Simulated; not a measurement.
# Reading EPR parameters

A crystal has the composition MH2O2, where M is a 3d element. A calculation (PBE+U, spin-orbit coupling in second variation) gives:

* S: 1/2
* g, averaged over the cell's ions: 2.0824, 2.0840, 2.2301
* moment in its sphere: 0.69 μB

**Question.** Which ion is it, and why?

The crystal is CuH2O2 (Spertiniite), space group Cmc2_1. The spin sits on Cu, with 5 O at 1.95 to 2.36 Å round it. With the usual charges of the other elements M must be +2. High-spin ions of that charge with S = 1/2 are d9 and d1, Cu and Sc; the sign of the g shift picks Cu²⁺ d⁹. Low-spin ions are left aside. The shift is positive: in a shell more than half full the orbital moment adds to the spin.

Measured cost: 1.9 min on 2 threads of Arm Neoverse V2, shared host (SCF, magnetic anisotropy and fields at the nuclei, PBE+U, spin-polarised, CuH2O2, 10 atoms, k-mesh 6×6×4, cutoff 420 eV).

[Hosts, paths, dates, database ids (printed as entryN), source tags and the programs' standing remarks are cut or masked in the printed files.]
